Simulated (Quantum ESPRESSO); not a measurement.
**PrTl3: which magnetic order is lowest**

Wanted: the moments of PrTl3 and the energy of each order that was tried.

Main program and level: Quantum ESPRESSO 7.5; PBE with U = 6 eV on Pr f (atomic projectors); plane waves with SSSP 1.3 efficiency PBE potentials, no spin-orbit coupling.

Report form: the programs' logs are mostly left out.

### 1. The starting structure

The structure is cubic, space group Pm-3m (No. 221). The conventional cell has a = 4.752 Å, b = 4.752 Å, c = 4.752 Å, α = 90.00°, β = 90.00°, γ = 90.00°. Nearest to Pr lie 12 Tl at 3.36 Å. Nearest to Tl lie 4 Pr at 3.36 Å and 8 Tl at 3.36 Å. Farther neighbours are not listed.

Coordinates:

```cif
data_structure
_symmetry_space_group_name_H-M 'P 1'
_symmetry_Int_Tables_number 1
_cell_length_a 4.7520
_cell_length_b 4.7520
_cell_length_c 4.7520
_cell_angle_alpha 90.000
_cell_angle_beta 90.000
_cell_angle_gamma 90.000
_cell_volume 107.31
loop_
_atom_site_label
_atom_site_type_symbol
_atom_site_fract_x
_atom_site_fract_y
_atom_site_fract_z
_atom_site_occupancy
Pr1 Pr 0.00000 0.00000 0.00000 1
Tl2 Tl 0.00000 0.50000 0.50000 1
Tl3 Tl 0.50000 0.00000 0.50000 1
Tl4 Tl 0.50000 0.50000 0.00000 1
```

The cell comes from the Crystallography Open Database.

### 2. Start 1: ferro +

The signs are those of the starting moments on the seeded atoms, the atoms that are given a moment.

pw.in reads:

```
&CONTROL
  calculation = 'scf'
  prefix = 'pwscf'
  outdir = './tmp'
  pseudo_dir = './pseudo'
  disk_io = 'nowf'
  tprnfor = .true.
  tstress = .true.
/
&SYSTEM
  ibrav = 0
  nat = 4
  ntyp = 2
  ecutwfc = 45
  ecutrho = 360
  nbnd = 36
  occupations = 'smearing'
  smearing = 'fd'
  degauss = 0.00734986
  nspin = 2
  starting_magnetization(1) = 0.1538
  starting_magnetization(2) = 0
/
&ELECTRONS
  conv_thr = 4d-11
  electron_maxstep = 150
  mixing_beta = 0.3
/
ATOMIC_SPECIES
Pr    140.9077 Pr.paw.z_13.atompaw.wentzcovitch.v1.2.upf
Tl    204.3800 Tl_pbe_v1.2.uspp.F.UPF
CELL_PARAMETERS angstrom
   4.7520000000    0.0000000000    0.0000000000
   0.0000000000    4.7520000000    0.0000000000
   0.0000000000    0.0000000000    4.7520000000
ATOMIC_POSITIONS crystal
Pr      0.0000000000    0.0000000000    0.0000000000
Tl      0.0000000000    0.5000000000    0.5000000000
Tl      0.5000000000    0.0000000000    0.5000000000
Tl      0.5000000000    0.5000000000    0.0000000000
K_POINTS automatic
6 6 6 0 0 0
HUBBARD {atomic}
U Pr-4f 6.0000
```

On the command line:

```bash
OMP_NUM_THREADS=1 mpirun -n 4 pw.x -nk 4 -in pw.in > pw.out
```

It took 74 s on 4 MPI ranks of AMD EPYC 9R14 (Zen 4), shared host; peak memory 1.3 GiB.

Spin moment in the atom's sphere by atom:

| atom | spin moment in the atom's sphere (μB) |
| --- | --- |
| Pr1 | 2.61 |
| Tl2 | 0.02 |
| Tl3 | 0.02 |
| Tl4 | 0.02 |

Read from the output:

- smearing term TS: 0.08319 eV
- pressure: 5.097 GPa
- magnetization: 2.81 μB
- absolute magnetization: 2.879 μB
- final state: ferromagnetic

### 3. Run 2 (antiferro q=(0,1/2,1/2) +−)

This order needs a doubled cell of 8 atoms. The wavevector q is in fractions of the reciprocal vectors of the crystal's primitive cell, as the cells of these inputs are built from it; moments change sign between cells as cos(2π q·R).

pw.in reads:

```
&CONTROL
  calculation = 'scf'
  prefix = 'pwscf'
  outdir = './tmp'
  pseudo_dir = './pseudo'
  disk_io = 'nowf'
  tprnfor = .true.
  tstress = .true.
/
&SYSTEM
  ibrav = 0
  nat = 8
  ntyp = 3
  ecutwfc = 45
  ecutrho = 360
  nbnd = 66
  occupations = 'smearing'
  smearing = 'fd'
  degauss = 0.00734986
  nspin = 2
  starting_magnetization(1) = 0.1538
  starting_magnetization(2) = -0.1538
  starting_magnetization(3) = 0
/
&ELECTRONS
  conv_thr = 8d-11
  electron_maxstep = 150
  mixing_beta = 0.3
/
ATOMIC_SPECIES
Pr1   140.9077 Pr.paw.z_13.atompaw.wentzcovitch.v1.2.upf
Pr2   140.9077 Pr.paw.z_13.atompaw.wentzcovitch.v1.2.upf
Tl    204.3800 Tl_pbe_v1.2.uspp.F.UPF
CELL_PARAMETERS angstrom
   4.7520000000    0.0000000000    0.0000000000
   0.0000000000    9.5040000000    0.0000000000
   0.0000000000    4.7520000000    4.7520000000
ATOMIC_POSITIONS crystal
Pr1     0.0000000000    0.0000000000    0.0000000000
Pr2     0.0000000000    0.5000000000    0.0000000000
Tl      0.0000000000    0.0000000000    0.5000000000
Tl      0.0000000000    0.5000000000    0.5000000000
Tl      0.5000000000    0.7500000000    0.5000000000
Tl      0.5000000000    0.2500000000    0.5000000000
Tl      0.5000000000    0.2500000000    0.0000000000
Tl      0.5000000000    0.7500000000    0.0000000000
K_POINTS automatic
6 3 6 0 0 0
HUBBARD {atomic}
U Pr1-4f 6.0000
U Pr2-4f 6.0000
```

It took 11 min on 4 MPI ranks; peak memory 2.7 GiB.

Spin moment in the atom's sphere by atom:

```csv
atom,spin moment in the atom's sphere (μB)
Pr1,2.07
Pr2,-2.59
Tl3,-0.01
Tl4,-0.01
Tl5,0.00
Tl6,0.00
Tl7,0.00
Tl8,0.00
```

Read from the output:

```
smearing term TS       : 0.1380 eV
pressure               : 4.513 GPa
magnetization          : -0.63 μB
absolute magnetization : 5.081 μB
final state            : ferrimagnetic
```

### 4. Start 3: antiferro q=(0,0,1/2) +−

The cell is doubled to 8 atoms to hold this order.

pw.in reads:

```
&CONTROL
  calculation = 'scf'
  prefix = 'pwscf'
  outdir = './tmp'
  pseudo_dir = './pseudo'
  disk_io = 'nowf'
  tprnfor = .true.
  tstress = .true.
/
&SYSTEM
  ibrav = 0
  nat = 8
  ntyp = 3
  ecutwfc = 45
  ecutrho = 360
  nbnd = 66
  occupations = 'smearing'
  smearing = 'fd'
  degauss = 0.00734986
  nspin = 2
  starting_magnetization(1) = 0.1538
  starting_magnetization(2) = -0.1538
  starting_magnetization(3) = 0
/
&ELECTRONS
  conv_thr = 8d-11
  electron_maxstep = 150
  mixing_beta = 0.3
/
ATOMIC_SPECIES
Pr1   140.9077 Pr.paw.z_13.atompaw.wentzcovitch.v1.2.upf
Pr2   140.9077 Pr.paw.z_13.atompaw.wentzcovitch.v1.2.upf
Tl    204.3800 Tl_pbe_v1.2.uspp.F.UPF
CELL_PARAMETERS angstrom
   4.7520000000    0.0000000000    0.0000000000
   0.0000000000    4.7520000000    0.0000000000
   0.0000000000    0.0000000000    9.5040000000
ATOMIC_POSITIONS crystal
Pr1     0.0000000000    0.0000000000    0.0000000000
Pr2     0.0000000000    0.0000000000    0.5000000000
Tl      0.0000000000    0.5000000000    0.2500000000
Tl      0.0000000000    0.5000000000    0.7500000000
Tl      0.5000000000    0.0000000000    0.2500000000
Tl      0.5000000000    0.0000000000    0.7500000000
Tl      0.5000000000    0.5000000000    0.0000000000
Tl      0.5000000000    0.5000000000    0.5000000000
K_POINTS automatic
6 6 3 0 0 0
HUBBARD {atomic}
U Pr1-4f 6.0000
U Pr2-4f 6.0000
```

Elapsed: 8.4 min, on 4 MPI ranks; peak memory 2.5 GiB; 34 min of CPU time.

Spin moment in the atom's sphere by atom:

```csv
atom,spin moment in the atom's sphere (μB)
Pr1,2.05
Pr2,-2.05
Tl3,0.00
Tl4,0.00
Tl5,0.00
Tl6,0.00
Tl7,0.01
Tl8,-0.01
```

Numbers from this step:

| Item | Value |
| --- | --- |
| smearing term TS | 0.1044 eV |
| pressure | 3.882 GPa |
| magnetization | 0 μB |
| absolute magnetization | 4.343 μB |
| final state | antiferromagnetic |

### 5. Run 4 (antiferro q=(1/2,1/2,1/2) +−)

This order needs a doubled cell of 8 atoms.

pw.in reads:

```
&CONTROL
  calculation = 'scf'
  prefix = 'pwscf'
  outdir = './tmp'
  pseudo_dir = './pseudo'
  disk_io = 'nowf'
  tprnfor = .true.
  tstress = .true.
/
&SYSTEM
  ibrav = 0
  nat = 8
  ntyp = 3
  ecutwfc = 45
  ecutrho = 360
  nbnd = 66
  occupations = 'smearing'
  smearing = 'fd'
  degauss = 0.00734986
  nspin = 2
  starting_magnetization(1) = 0.1538
  starting_magnetization(2) = -0.1538
  starting_magnetization(3) = 0
/
&ELECTRONS
  conv_thr = 8d-11
  electron_maxstep = 150
  mixing_beta = 0.3
/
ATOMIC_SPECIES
Pr1   140.9077 Pr.paw.z_13.atompaw.wentzcovitch.v1.2.upf
Pr2   140.9077 Pr.paw.z_13.atompaw.wentzcovitch.v1.2.upf
Tl    204.3800 Tl_pbe_v1.2.uspp.F.UPF
CELL_PARAMETERS angstrom
   9.5040000000    0.0000000000    0.0000000000
   4.7520000000    4.7520000000    0.0000000000
   4.7520000000    0.0000000000    4.7520000000
ATOMIC_POSITIONS crystal
Pr1     0.0000000000    0.0000000000    0.0000000000
Pr2     0.5000000000    0.0000000000    0.0000000000
Tl      0.5000000000    0.5000000000    0.5000000000
Tl      0.0000000000    0.5000000000    0.5000000000
Tl      0.0000000000    0.0000000000    0.5000000000
Tl      0.5000000000    0.0000000000    0.5000000000
Tl      0.0000000000    0.5000000000    0.0000000000
Tl      0.5000000000    0.5000000000    0.0000000000
K_POINTS automatic
3 6 6 0 0 0
HUBBARD {atomic}
U Pr1-4f 6.0000
U Pr2-4f 6.0000
```

The job ended after 4.4 min (4 MPI ranks; peak memory 2.5 GiB; 17 min of CPU time).

Numbers from this step:

```yaml
smearing_term_ts: 0.1470 eV
pressure: 4.978 GPa
magnetization: 0 μB
absolute_magnetization: 5.975 μB
final_state: antiferromagnetic
largest_moment: 2.637 μB
```

### 6. Run 5 (no spin polarisation)

pw.in reads:

```
&CONTROL
  calculation = 'scf'
  prefix = 'pwscf'
  outdir = './tmp'
  pseudo_dir = './pseudo'
  disk_io = 'nowf'
  tprnfor = .true.
  tstress = .true.
/
&SYSTEM
  ibrav = 0
  nat = 4
  ntyp = 2
  ecutwfc = 45
  ecutrho = 360
  nbnd = 35
  occupations = 'smearing'
  smearing = 'fd'
  degauss = 0.00734986
/
&ELECTRONS
  conv_thr = 4d-11
  electron_maxstep = 150
  mixing_beta = 0.3
/
ATOMIC_SPECIES
Pr    140.9077 Pr.paw.z_13.atompaw.wentzcovitch.v1.2.upf
Tl    204.3800 Tl_pbe_v1.2.uspp.F.UPF
CELL_PARAMETERS angstrom
   4.7520000000    0.0000000000    0.0000000000
   0.0000000000    4.7520000000    0.0000000000
   0.0000000000    0.0000000000    4.7520000000
ATOMIC_POSITIONS crystal
Pr      0.0000000000    0.0000000000    0.0000000000
Tl      0.0000000000    0.5000000000    0.5000000000
Tl      0.5000000000    0.0000000000    0.5000000000
Tl      0.5000000000    0.5000000000    0.0000000000
K_POINTS automatic
6 6 6 0 0 0
HUBBARD {atomic}
U Pr-4f 6.0000
```

It took 53 s on 4 MPI ranks; peak memory 1.2 GiB; 3.5 min of CPU time.

This step gave:

```yaml
smearing_term_ts: 0.3460 eV
pressure: 2.212 GPa
final_state: non-magnetic (no spin polarisation)
```

### 7. An input with a fault

One input was spoiled on purpose, to see how the program answers.

pw.in, as its differences from that of step 6:

```diff
@@ -15,3 +15,3 @@
   ecutrho = 360
-  nbnd = 35
+  nbnd = 36
   occupations = 'smearing'
@@ -19,2 +19,6 @@
   degauss = 0.00734986
+  nspin = 2
+  lspinorb = .true.
+  starting_magnetization(1) = 0.1538
+  starting_magnetization(2) = 0
 /
@@ -22,3 +26,3 @@
   conv_thr = 4d-11
-  electron_maxstep = 150
+  electron_maxstep = 60
   mixing_beta = 0.3
```

Elapsed: 0.98 s, on 4 MPI ranks; peak memory 0.05 GiB.

The program refused the input before any cycle.

The program's message: “setup (1): spin orbit requires a non collinear calculation”

The fault put into the input: spin-orbit coupling without noncolin.

### 8. Energies of the orders

An order is kept where moments of 0.15 μB or more survive with the typed signs; meshes match where a doubled cell samples the same k points as the first cell.

Ferrimagnetic means that a moment over 0.15 μB on a transition or rare-earth metal, induced ones included, opposes the net moment. Orders:

```csv
start,final state,typed order kept,energy over the lowest (meV a seeded atom),largest site moment (μB),net moment (μB a cell of the first run),mesh matched,CPU time (s)
ferro +,ferromagnetic,yes,806.6,2.606,2.81,yes,293.8
"antiferro q=(0,1/2,1/2) +-",ferrimagnetic,yes,391.4,2.589,0.3149,yes,2729
"antiferro q=(0,0,1/2) +-",antiferromagnetic,yes,0,2.051,0,yes,2023
"antiferro q=(1/2,1/2,1/2) +-",antiferromagnetic,yes,788.3,2.637,0,yes,1045
no spin polarisation,non-magnetic,-,4425,0,0,yes,210.8
```

### 9. Fillings of the first corrected shells

```csv
start,type,spin,occupation numbers
ferro +,Pr,up,0.002 0.002 0.002 0.003 0.879 0.879 0.879
ferro +,Pr,down,0.002 0.002 0.002 0.003 0.004 0.004 0.004
"antiferro q=(0,1/2,1/2) +-",Pr1,up,0.004 0.004 0.004 0.004 0.008 1.000 1.000
"antiferro q=(0,1/2,1/2) +-",Pr1,down,0.003 0.003 0.003 0.003 0.005 0.005 0.005
"antiferro q=(0,1/2,1/2) +-",Pr2,up,0.002 0.002 0.002 0.003 0.004 0.004 0.004
"antiferro q=(0,1/2,1/2) +-",Pr2,down,0.002 0.003 0.003 0.003 0.820 0.820 0.964
"antiferro q=(0,0,1/2) +-",Pr1,up,0.004 0.004 0.004 0.004 0.008 1.000 1.000
"antiferro q=(0,0,1/2) +-",Pr1,down,0.003 0.003 0.003 0.003 0.005 0.005 0.006
"antiferro q=(0,0,1/2) +-",Pr2,up,0.003 0.003 0.003 0.003 0.005 0.005 0.006
"antiferro q=(0,0,1/2) +-",Pr2,down,0.004 0.004 0.004 0.004 0.008 1.000 1.000
"antiferro q=(1/2,1/2,1/2) +-",Pr1,up,0.003 0.003 0.003 0.003 0.877 0.877 0.877
"antiferro q=(1/2,1/2,1/2) +-",Pr1,down,0.002 0.002 0.002 0.003 0.003 0.003 0.003
"antiferro q=(1/2,1/2,1/2) +-",Pr2,up,0.002 0.002 0.002 0.003 0.003 0.003 0.003
"antiferro q=(1/2,1/2,1/2) +-",Pr2,down,0.003 0.003 0.003 0.003 0.877 0.877 0.877
```

### 10. Summary of results

| Item | Value |
| --- | --- |
| moments, largest by run | 2.61, 2.59, 2.05, 2.64, 0 μB |
| spread of the energies of the runs with moments | 807 meV a seeded atom |

What this shows: Under a U these runs seem to end in unlike orbital states: the fillings of their corrected shells differ, or their energies lie too far apart for exchange alone. The differences are then no exchange energies, and the ranking says little of the magnetic order. Seeding all runs from one set of occupation matrices is the usual remedy. Open 4f shells have many stationary orbital fillings, so the state need not be the lowest, and spin-only moments miss the orbital part. Energies are free energies at an electronic temperature of 1160 K, which lowers moments and differences where the moments are itinerant. The cutoff lies under the 50 Ry that these files are usually run at. The pressure suffers first from an incomplete basis and comes out too low.

[Logs and program files are shortened in this print: banners, set-up blocks, solver, clock and traceback lines can be left out without a mark of their own.]

[Logs are printed without paths, hosts, clocks, repeated set-up lines and the standing remarks that a program may print on its own settings, such as how far it seeks lower states.]

[Hosts, paths, dates, database ids (printed as entryN), source tags and the programs' standing remarks are cut or masked in the printed files.]

[Where a cell is said to come from a database of computed structures, the database is the Materials Project.]
